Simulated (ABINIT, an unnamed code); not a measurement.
# Do two plane-wave codes agree on AlN (F-43m)?, part 2 of 2

Wanted: a cross-check of GW on AlN (F-43m) between programs and kinds of potentials.

ABINIT 10.8.3.22 (patched build) and the unnamed code; PBE and many-body steps on it, plane waves. Known limits of the many-body steps: not at the basis limit.

So far. Step 3 (Screening, 6×6×6 mesh, 29 bands, screening to 141.5 eV): Local fields lower ε∞ by 9 %. Step 4 (ABINIT, norm-conserving, Godby-Needs plasmon pole): The gap on the mesh goes from 3.32 eV to 4.27 eV, a correction of +0.95 eV.

## Step 6: ABINIT, norm-conserving, contour deformation

This step: G0W0 on PBE, plane waves, norm-conserving pseudopotentials.

Contents of run.abi:

```
acell 3*1.0 Angstrom
rprim 
  -0.000000000000 2.183993559600 2.183993559600
  2.183993559600 -0.000000000000 2.183993559600
  2.183993559600 2.183993559600 -0.000000000000
ntypat 2
znucl 13 7
natom 2
typat 1 2
xred 
  0.000000000000 0.000000000000 0.000000000000
  0.750000000000 0.750000000000 0.750000000000
pp_dirpath "pseudos"
pseudos "Al.upf, N.upf"
ecut 36
ngkpt 6 6 6
nshiftk 1
shiftk 0 0 0
kptopt 1
chksymbreak 0
istwfk *1
occopt 1
irdwfk 1
optdriver 4
nband 29
gwcalctyp 2
ecutsigx 36
symsigma 1
nkptgw 2
kptgw 
  0.0000000000 0.0000000000 0.0000000000
  0.5000000000 0.5000000000 0.0000000000
bdgw 
  2 8
  3 6
ecuteps 5.2
irdscr 1
indata_prefix "in"
outdata_prefix "out"
tmpdata_prefix "tmp"
```

Run with:

```console
$ abinit run.abi > log
```

Numbers of over 12 decimals in the logs are rounded to 6 here.

Log:

```text
.Version 10.8.3.22 of ABINIT. v10.8.2 released Aug 2026.

 Symmetries : space group F-4 3 m (#216); Bravais cF (face-center cubic)
[... echo of the input left out ...]
== DATASET  1 ==================================================================
-   mpi_nproc: 1, omp_nthreads: -1 (-1 if OMP is not activated)

--- !DatasetInfo
iteration_state: {dtset: 1, }
dimensions: {natom: 2, nkpt: 16, mband: 29, nsppol: 1, nspinor: 1, nspden: 1, mpw: 1464, }
cutoff_energies: {ecut:  36.0, pawecutdg:  -1.0, }
electrons: {nelect:   8.00000000E+00, charge:   0.00000000E+00, occopt:   1.00000000E+00, tsmear:   1.00000000E-02, }

 SIGMA: Calculation of the GW corrections

 Based on a program developped by R.W. Godby, V. Olevano, G. Onida, and L. Reining.
 Incorporated in ABINIT by V. Olevano, G.-M. Rignanese, and M. Torrent.
.Using double precision arithmetic ; gwpc =  8

[... cell and pseudopotentials left out ...]
--------------------------------------------------------------------------------

 ==== K-mesh for the wavefunctions ====
 Number of points in the irreducible wedge :    16
[... list of points left out ...]
 Together with 24 symmetry operations and time-reversal symmetry
 yields   216 points in the full Brillouin Zone.

 ==== Q-mesh for screening function ====
 Number of points in the irreducible wedge :    16
[... list of points left out ...]
 Together with 24 symmetry operations and time-reversal symmetry
 yields   216 points in the full Brillouin Zone.

 vcoul_init : cutoff-mode = AUXILIARY_FUNCTION
 q-points for optical limit:   1
     1)      0.000010    0.000020    0.000030
 setmesh: FFT mesh size selected  =    32x   32x   32
          total number of points  =        32768

 Number of electrons calculated from density =    8.0000; Expected =    8.0000
[...]
number of omega for Sigma on real axis              0
 max omega for Sigma on real axis  [eV]           0.00
 zcut for avoiding poles [eV]                     0.10

 EPSILON^-1 parameters (SCR file):
 dimension of the eps^-1 matrix on file             65
 dimension of the eps^-1 matrix used                65
 number of plane-waves for wavefunctions          1459
 number of bands                                    29
 number of q-points in IBZ                          16
 number of frequencies                              24
 number of real frequencies                         16
 number of imag frequencies                          8

 matrix elements of self-energy operator (all in [eV])

 Perturbative Calculation

--- !SelfEnergy_ee
iteration_state: {dtset: 1, }
kpoint     : [   0.000,    0.000,    0.000, ]
spin       : 1
KS_gap     :    4.192
QP_gap     :    5.482
Delta_QP_KS:    1.290
data: !SigmaeeData |
     Band     E0 <VxcDFT>   SigX SigC(E0)      Z dSigC/dE  Sig(E)    E-E0       E
        2   5.159 -16.959 -20.996   3.478   0.780  -0.282 -17.395  -0.436   4.723
        2   0.000   0.000   0.000   0.000   0.000   0.000   0.000   0.000   0.000
        3   5.159 -16.959 -20.996   3.478   0.780  -0.282 -17.395  -0.436   4.723
[...]
--- !SelfEnergy_ee
iteration_state: {dtset: 1, }
kpoint     : [   0.500,    0.500,    0.000, ]
spin       : 1
KS_gap     :    5.100
QP_gap     :    6.426
Delta_QP_KS:    1.326
data: !SigmaeeData |
     Band     E0 <VxcDFT>   SigX SigC(E0)      Z dSigC/dE  Sig(E)    E-E0       E
[...]
6  13.810  -9.461  -4.383  -4.043   0.831  -0.204  -8.601   0.860  14.670
        6   0.000   0.000   0.000  -0.001   0.000   0.000  -0.000  -0.000  -0.000

== END DATASET(S) ==============================================================
================================================================================

 -outvars: echo values of variables after computation  --------
           etotal      0.0000000000E+00
            nband          29
             nkpt          16
          spgroup         216
 [... the other variables as echoed above ...]

 Calculation completed.
```

Numbers from this step:

```
G0W0 gap on the points computed              : 4.316 eV
starting gap on the mesh                     : 3.325 eV
k of the valence top                         : 0, 0, 0
k of the conduction bottom                   : 0.5, 0.5, 0
Z at the valence top                         : 0.78
Z at the conduction bottom                   : 0.83
least direct G0W0 gap on the computed points : 5.482 eV
```

Against G0W0 in ABINIT (6×6×6 mesh, 29 bands, screening to 141.5 eV, Godby-Needs plasmon pole), the gap moves by +0.041 eV.

## Step 7: unnamed code, norm-conserving, Godby-Needs plasmon pole

This step: unnamed code; G0W0 on PBE, plane waves, norm-conserving pseudopotentials.

Now the one-shot GW correction: screening in the RPA, then the self-energy of the levels asked for.

Contents of input.yaml:

```yaml
crystal:
  lattice:
    - [0.0, 2.1839935596, 2.1839935596]
    - [2.1839935596, 0.0, 2.1839935596]
    - [2.1839935596, 2.1839935596, 0.0]
  atoms:
    - { symbol: Al, position: [0.0, 0.0, 0.0] }
    - { symbol: "N", position: [0.75, 0.75, 0.75] }
kpoints:
  mp_grid: { grid: [6, 6, 6] }
hamiltonian:
  xc: pbe
  pseudopotentials: { kind: nc, accuracy: standard }
scf:
  occupations: { method: fixed }
gw:
  n_empty_bands: 25
  ecut_chi: 141.5
  qp_bands: [v2, c2]
  qp_kpoints: [[0.0, 0.0, 0.0], [0.5, 0.5, 0.0]]
  screening: { model: godby_needs }
  pair_densities: pseudo
  plasmon_pole_fit_frequency: 23.0097
basis:
  ecutwfc: 979.61
```

Run with:

```console
$ dft run input.yaml --threads 1 --pin off --max-ram 1382MiB --backend cpu --events-out ev --progress --plain --runs-dir out
```

Log:

```text
Warning: basis.ecutwfc = 979.61 eV is below the records' recommended 1142.878222 eV, and the density's cutoff is lower with it unless basis.ecutrho_ratio is high enough to keep the records' density cutoff: compare with a run at a higher cutoff
Engine: dft, aarch64-unknown-linux-gnu
Pseudopotentials: kind: nc
Pseudopotential: Al, nc, valence charge 3, recommended cutoff 544.227725 eV (normal), Al.nc.paw (PseudoDojo's, or run here from an input of PseudoDojo's; its table is named by hamiltonian.pseudopotentials.accuracy)
Pseudopotential: N, nc, valence charge 5, recommended cutoff 1142.878222 eV (normal), N.nc.paw (PseudoDojo's, or run here from an input of PseudoDojo's; its table is named by hamiltonian.pseudopotentials.accuracy)
Functional definition: PBE
  parameter kappa = 0.804
  parameter beta = 0.066725
  exchange = pbe_x(kappa = kappa, mu = beta*pi^2/3)
  correlation = pbe_c(beta = beta)
Crystal: 2 atoms, lattice volume = 20.835 Å³
Basis set: ecut = 979.61 eV, 1459 PW (Γ)
Bands: 8, of which v1, the nominal top of the filled ones, is band 4 counted from 1 (3 counted from 0)
Symmetry: 24 space group operations
Space group: F-43m (ITA 216), of the structure as read, at distance tolerance 2.8e-5 Å
k-points: 16 of 216 (time reversal used)
Non-local potential: Al, projectors of the file, l = 0: 2, l = 1: 2, l = 2: 2
Non-local potential: N, projectors of the file, l = 0: 2, l = 1: 2
Initial density: superposition of atomic densities (chi_scale 0.1, normalization cell, long waves kept (reshape's long-wave potential 0.00 eV rms))
Initial wavefunctions: pseudopotential atomic-orbital guess
Functional: x = pbe(κ = 0.804, μ = 0.219515), c = pbe(β = 0.066725)
SCF iter   1: F=—  HF=-349.570077 eV  |F-HF|=—  |Δ(HF+E_count)|=         —  Δρ=1.45e-1  dr2=5.13e0  ethr=3.10e-3  ⟨swp⟩=5.9  Hψ=897  notcnv=0  defer=27
preconditioner: auto → none  [insulator: Δε(μ)=5.478 eV  Ē_g=16.624 eV  n_scr=0 (ndim 8)  ℏωp=23.0 eV  f_vac=0.000  ε∞_Penn≈2.9]
SCF iter   2: F=—  HF=-348.271217 eV  |F-HF|=—  |Δ(HF+E_count)|=    1.30e0  Δρ=7.42e-2  dr2=6.83e-1  ethr=3.10e-3  ⟨swp⟩=3.1  Hψ=421  notcnv=0  defer=30
SCF iter   3: F=—  HF=-348.096099 eV  |F-HF|=—  |Δ(HF+E_count)|=   1.75e-1  Δρ=2.17e-2  dr2=4.94e-2  ethr=3.10e-3  ⟨swp⟩=2.4  Hψ=271  notcnv=0  defer=28
SCF iter   4: F=—  HF=-348.097201 eV  |F-HF|=—  |Δ(HF+E_count)|=   1.10e-3  Δρ=1.21e-3  dr2=8.75e-5  ethr=6.18e-4  ⟨swp⟩=2.1  Hψ=180  notcnv=0  defer=30
SCF iter   5: F=—  HF=-348.097192 eV  |F-HF|=—  |Δ(HF+E_count)|=   9.68e-6  Δρ=1.69e-4  dr2=1.64e-6  ethr=1.09e-6  ⟨swp⟩=2.1  Hψ=190  notcnv=0  defer=30
SCF iter   6: F=-348.097194 eV  HF=-348.097194 eV  |F-HF|=1.70e-8  |Δ(HF+E_count)|=   2.24e-6  Δρ=1.44e-5  dr2=1.53e-8  ethr=1.25e-9  ⟨swp⟩=6.1  Hψ=705  notcnv=0
SCF 1 converged in 6 iterations: F = -348.097194 eV  dr2 = 1.53e-8
NSCF: frozen V_eff on 16 k-points
G₀W₀ screening: q 1/16
[... further progress lines ...]
NSCF: frozen V_eff on 1 k-points
NSCF: frozen V_eff on 1 k-points
SCF converged after 6 iterations
Free energy (F): -348.097194 eV
Harris-Foulkes:  -348.097194 eV  (|F-HF|=1.70e-8)
Internal energy: -348.097194 eV  (E = F + TS)
E sigma→0 (E₀):  -348.097194 eV
Fermi energy:    6.958859 eV
--- Per-component energies (eV) ---
  E_band       = 15.272764
  E_kinetic    = 222.833677
  E_local      = -217.336247  (includes V_loc(G=0)·N_el)
  E_nonlocal   = -18.147565
  E_hartree    = 76.777745
  E_xc         = -115.621248
  E_vxc        = -125.631393  (∫ρ·V_xc dr)
  E_ewald      = -296.603555
  E_smearing   = -0.000000  (= −TS)
  E_closure    = -0.000000  (closes the sum)
  Σ components = -348.097194   (vs F -348.097194, Δ=0.00e0)
--- Band table (eV; the first three rows and the last of 16) ---
  k-point 0: bands = ["-8.0088", "6.9589", "6.9589", "6.9589", "11.1501", "19.5465", "19.5465", "19.5465"]
  k-point 1: bands = ["-7.6111", "5.1081", "6.8268", "6.8268", "12.5692", "18.6240", "19.7065", "19.7065"]
  k-point 2: bands = ["-6.6243", "2.4107", "6.5876", "6.5876", "13.9690", "17.3536", "18.7132", "18.7132"]
  k-point 15: bands = ["-5.2807", "2.6498", "4.1799", "4.4547", "12.2102", "17.2982", "19.9367", "19.9619"]
--- G₀W₀: ω_p = 23.0097 eV, 216 q-points, 25 empty bands' worth ---
  eigenvalues of the whole cell's RPA ε∞ on this k-mesh (on a slab, of 1 + 4πα/V) = 4.3700, 4.3700, 4.3700; static W/v taken at q = 0 is 0.228831
  GN-PPA: 364620/1364145 pairs with Re ω̃² < 0 across q-mesh
  bands read: the sum over 29 bands ends inside a degenerate multiplet in 4 slots, whose members it reads at an even weight; the widest, k=0: bands 28 to 30 (counted from 1) at 2/3 each
    ik  band        ε_KS         Σx   Σc(E_QP)       V_xc       Z   E_QP_lin       E_QP  E_QP is
     0     3      6.9589   -21.0313     3.6380   -16.9586  0.7900     6.5230     6.5241  root
     0     4      6.9589   -21.0313     3.6380   -16.9586  0.7900     6.5230     6.5241  root
     0     5     11.1501    -8.0566    -3.6284   -12.5320  0.8182    12.0006    11.9971  root
     0     6     19.5465    -4.0922    -4.8919    -9.8921  0.8187    20.4607    20.4545  root
    12     3      5.1830   -20.1815     3.9580   -15.4308  0.7860     4.3857     4.3904  root
    12     4      5.1830   -20.1815     3.9580   -15.4308  0.7860     4.3857     4.3904  root
    12     5     10.2819    -5.0169    -3.6472    -9.2062  0.8364    10.8254    10.8240  root
    12     6     15.6088    -4.3834    -4.2330    -9.4611  0.8396    16.4576    16.4534  root
```

Wall time 8.1 s (1 thread); peak memory 0.29 GiB.

The column dr2 measures how far the density is from self-consistency, as an energy; F and HF (Harris–Foulkes) agree once it is small.

This step gave:

```yaml
g0w0_gap_on_the_points_computed: 4.300 eV
starting_gap_on_the_mesh: 3.323 eV
z_at_the_valence_top: 0.7900
z_at_the_conduction_bottom: 0.8364
k_of_the_valence_top: 0, 0, 0
k_of_the_conduction_bottom: 0, -0.5, -0.5
gap_by_the_linearised_equation: 4.302 eV
```

Against G0W0 in ABINIT (6×6×6 mesh, 29 bands, screening to 141.5 eV, Godby-Needs plasmon pole), the gap moves by +0.025 eV.

## Step 8: unnamed code, PAW, contour deformation

This step: G0W0 on PBE, plane waves, PAW.

input.yaml, the sections that differ from step 7:

```yaml
hamiltonian:
  xc: pbe
gw:
  n_empty_bands: 25
  ecut_chi: 141.5
  qp_bands: [v2, c2]
  qp_kpoints: [[0.0, 0.0, 0.0], [0.5, 0.5, 0.0]]
  screening: { model: contour_deformation }
# crystal, kpoints, scf: as in step 7
# basis: removed
```

Log:

```text
[...]
Crystal: 2 atoms, lattice volume = 20.835 Å³
Basis set: ecut = 420 eV, 411 PW (Γ)
Bands: 8, of which v1, the nominal top of the filled ones, is band 4 counted from 1 (3 counted from 0)
Symmetry: 24 space group operations
[...]
k-points: 16 of 216 (time reversal used)
[...]
SCF iter   1: F=—  HF=-924.201477 eV  |F-HF|=—  |Δ(HF+E_count)|=         —  Δρ=7.35e-4  dr2=3.62e-5  ethr=1.77e-3  ⟨swp⟩=4.6  Hψ=844  notcnv=0  defer=8
[...]
SCF iter   6: F=-924.201593 eV  HF=-924.201593 eV  |F-HF|=1.82e-12  |Δ(HF+E_count)|=   1.25e-9  Δρ=1.58e-7  dr2=2.76e-12  ethr=4.98e-12  ⟨swp⟩=3.5  Hψ=641  notcnv=0
SCF 1 converged in 6 iterations: F = -924.201593 eV  dr2 = 2.76e-12
[...]
NSCF: frozen V_eff on 16 k-points
G₀W₀ screening: q 1/16
[... further progress lines ...]
[...]
SCF converged after 6 iterations
Free energy (F): -924.201593 eV
[...]
Internal energy: -924.201593 eV  (E = F + TS)
E sigma→0 (E₀):  -924.201593 eV
Fermi energy:    6.973007 eV
[...]
--- Band table (eV; the first three rows and the last of 16) ---
[...]
--- G₀W₀: contour deformation, 5 samples at zero and on the imaginary axis and 3 off it, 216 q-points, 25 empty bands' worth ---
[...]
0     3      6.9730   -21.7330     3.5769   -17.6792  0.7804     6.4939     6.4961  root
     0     4      6.9730   -21.7330     3.5769   -17.6792  0.7804     6.4939     6.4961  root
     0     5     11.1583    -9.8034    -3.6355   -14.4591  0.8142    12.1861    12.1785  root
     0     6     19.5527    -6.5269    -4.9454   -12.7771  0.8082    20.8766    20.8575  root
    12     3      5.2053   -21.2091     3.9216   -16.5477  0.7707     4.4587     4.4655  root
    12     4      5.2053   -21.2091     3.9216   -16.5477  0.7707     4.4587     4.4655  root
    12     5     10.2970    -5.8713    -3.6423   -10.1569  0.8315    10.9431    10.9403  root
    12     6     15.5946    -6.0637    -4.2237   -11.2976  0.8333    16.6135    16.6048  root
```

Run time: 4.3 s. Hardware: 1 thread; peak memory 0.25 GiB.

Numbers from this step:

```yaml
g0w0_gap_on_the_points_computed: 4.444 eV
starting_gap_on_the_mesh: 3.324 eV
z_at_the_valence_top: 0.7804
z_at_the_conduction_bottom: 0.8315
k_of_the_valence_top: 0, 0, 0
k_of_the_conduction_bottom: 0, -0.5, -0.5
gap_by_the_linearised_equation: 4.449 eV
```

Against G0W0 in ABINIT (6×6×6 mesh, 29 bands, screening to 141.5 eV, contour deformation), the gap moves by +0.128 eV.

## Step 9: unnamed code, norm-conserving, contour deformation

This step: G0W0 on PBE, plane waves, norm-conserving pseudopotentials.

input.yaml: that of step 8 with these lines changed.

```diff
@@ -12,2 +12,3 @@
   xc: pbe
+  pseudopotentials: { kind: nc, accuracy: standard }
 scf:
@@ -20 +21,4 @@
   screening: { model: contour_deformation }
+  pair_densities: pseudo
+basis:
+  ecutwfc: 979.61
```

Log:

```text
[...]
Crystal: 2 atoms, lattice volume = 20.835 Å³
Basis set: ecut = 979.61 eV, 1459 PW (Γ)
Bands: 8, of which v1, the nominal top of the filled ones, is band 4 counted from 1 (3 counted from 0)
Symmetry: 24 space group operations
[...]
k-points: 16 of 216 (time reversal used)
[...]
0     5     11.1501    -8.0566    -3.6289   -12.5320  0.8122    12.0018    11.9966  root
     0     6     19.5465    -4.0922    -4.9300    -9.8921  0.8057    20.4241    20.4164  root
    12     3      5.1830   -20.1815     3.9608   -15.4308  0.7697     4.3854     4.3932  root
    12     4      5.1830   -20.1815     3.9608   -15.4308  0.7697     4.3854     4.3932  root
    12     5     10.2819    -5.0169    -3.6450    -9.2062  0.8304    10.8282    10.8262  root
    12     6     15.6088    -4.3834    -4.2331    -9.4611  0.8321    16.4593    16.4533  root
[key lines of the parts left out:]
SCF converged after 6 iterations
Free energy (F): -348.097194 eV
Fermi energy:    6.958859 eV
```

It took 8.9 s on 1 thread; peak memory 0.25 GiB.

Numbers from this step:

```yaml
g0w0_gap_on_the_points_computed: 4.329 eV
starting_gap_on_the_mesh: 3.323 eV
k_of_the_valence_top: 0, 0, 0
k_of_the_conduction_bottom: 0, -0.5, -0.5
gap_by_the_linearised_equation: 4.333 eV
```

Against G0W0 in ABINIT (6×6×6 mesh, 29 bands, screening to 141.5 eV, contour deformation), the gap moves by +0.013 eV.

## Step 10: The runs together

Times are wall times on the hardware named with each run, good to a factor of about two. A run's time includes the screening step that it read.

```
                                              run   mesh  bands  screening cutoff (eV)  DFT gap (eV)  gap on the mesh (eV)  direct (eV)  ε∞ used   time
ABINIT, norm-conserving, Godby-Needs plasmon pole  6×6×6     29                  141.5         3.325                 4.275        5.441     4.37      -
     ABINIT, norm-conserving, contour deformation  6×6×6     29                  141.5         3.325                 4.316        5.482     4.38      -
unnamed code, norm-conserving, Godby-Needs plasmon pole  6×6×6     29                  141.5         3.323                 4.300            -     4.37  8.1 s
                unnamed, PAW, contour deformation  6×6×6     29                  141.5         3.324                 4.444            -     4.40  4.3 s
    unnamed, norm-conserving, contour deformation  6×6×6     29                  141.5         3.323                 4.329            -     4.37  8.9 s
```

## Step 11: Outcome

```
ABINIT, norm-conserving, Godby-Needs plasmon pole : 4.275 eV
ABINIT, norm-conserving, contour deformation      : 4.316 eV
unnamed code, norm-conserving, Godby-Needs plasmon pole : 4.300 eV
unnamed code, PAW, contour deformation                  : 4.444 eV
unnamed code, norm-conserving, contour deformation      : 4.329 eV
known limits                                      : not at the basis limit
```

What this shows: unnamed code, norm-conserving, Godby-Needs plasmon pole lies +0.025 eV from ABINIT, norm-conserving, Godby-Needs plasmon pole; the starts differ by −0.002 eV and the shifts by +0.026 eV. The unnamed code, PAW, contour deformation lies +0.128 eV from ABINIT, norm-conserving, contour deformation; the starts differ by −0.001 eV and the shifts by +0.129 eV. The unnamed code solves the quasiparticle equation for its root while ABINIT linearises it; linearised, the unnamed code gives 4.449 eV, +0.133 eV from ABINIT. The unnamed code, norm-conserving, contour deformation lies +0.013 eV from ABINIT, norm-conserving, contour deformation; the starts differ by −0.002 eV and the shifts by +0.015 eV. The unnamed code solves the quasiparticle equation for its root while ABINIT linearises it; linearised, the unnamed code gives 4.333 eV, +0.017 eV from ABINIT. Rows with PAW differ in potentials and in the treatment of core-valence exchange; only pairs with norm-conserving files and the same frequency model test the programs themselves. The unnamed code builds its density on the GW mesh itself and its time holds the whole chain; ABINIT read a density from a denser mesh. Bands and cutoff are finite, so the gap is not at the basis limit. The miss can reach some tenths of an eV and take either sign; the mesh is an error of its own. In the G0W0 runs levels were corrected at 2 k points alone, so a gap called «on the mesh» is the least over those, and an edge elsewhere would be missed.

[Paths, hosts, dates, memory and timing lines, banners, echoed tables and standing remarks are left out of the program output.]

[Logs are printed without paths, hosts, clocks, repeated set-up lines and the standing remarks that a program may print on its own settings, such as how far it seeks lower states.]

[Runs of the session that timed out or met a known fault of the program may be left out.]

[Hosts, paths, dates, database ids (printed as entryN), source tags and the programs' standing remarks are cut or masked in the printed files.]

[G0W0 gaps are taken among the corrected bands and points alone; a level outside them can change the order at an edge.]

[Where the unnamed code stands beside ABINIT at settings called matched, ABINIT's density can come from a denser mesh and the files from another edition; pairs whose starting gaps differed by over 0.03 eV were left out, so agreement reads better than it is.]
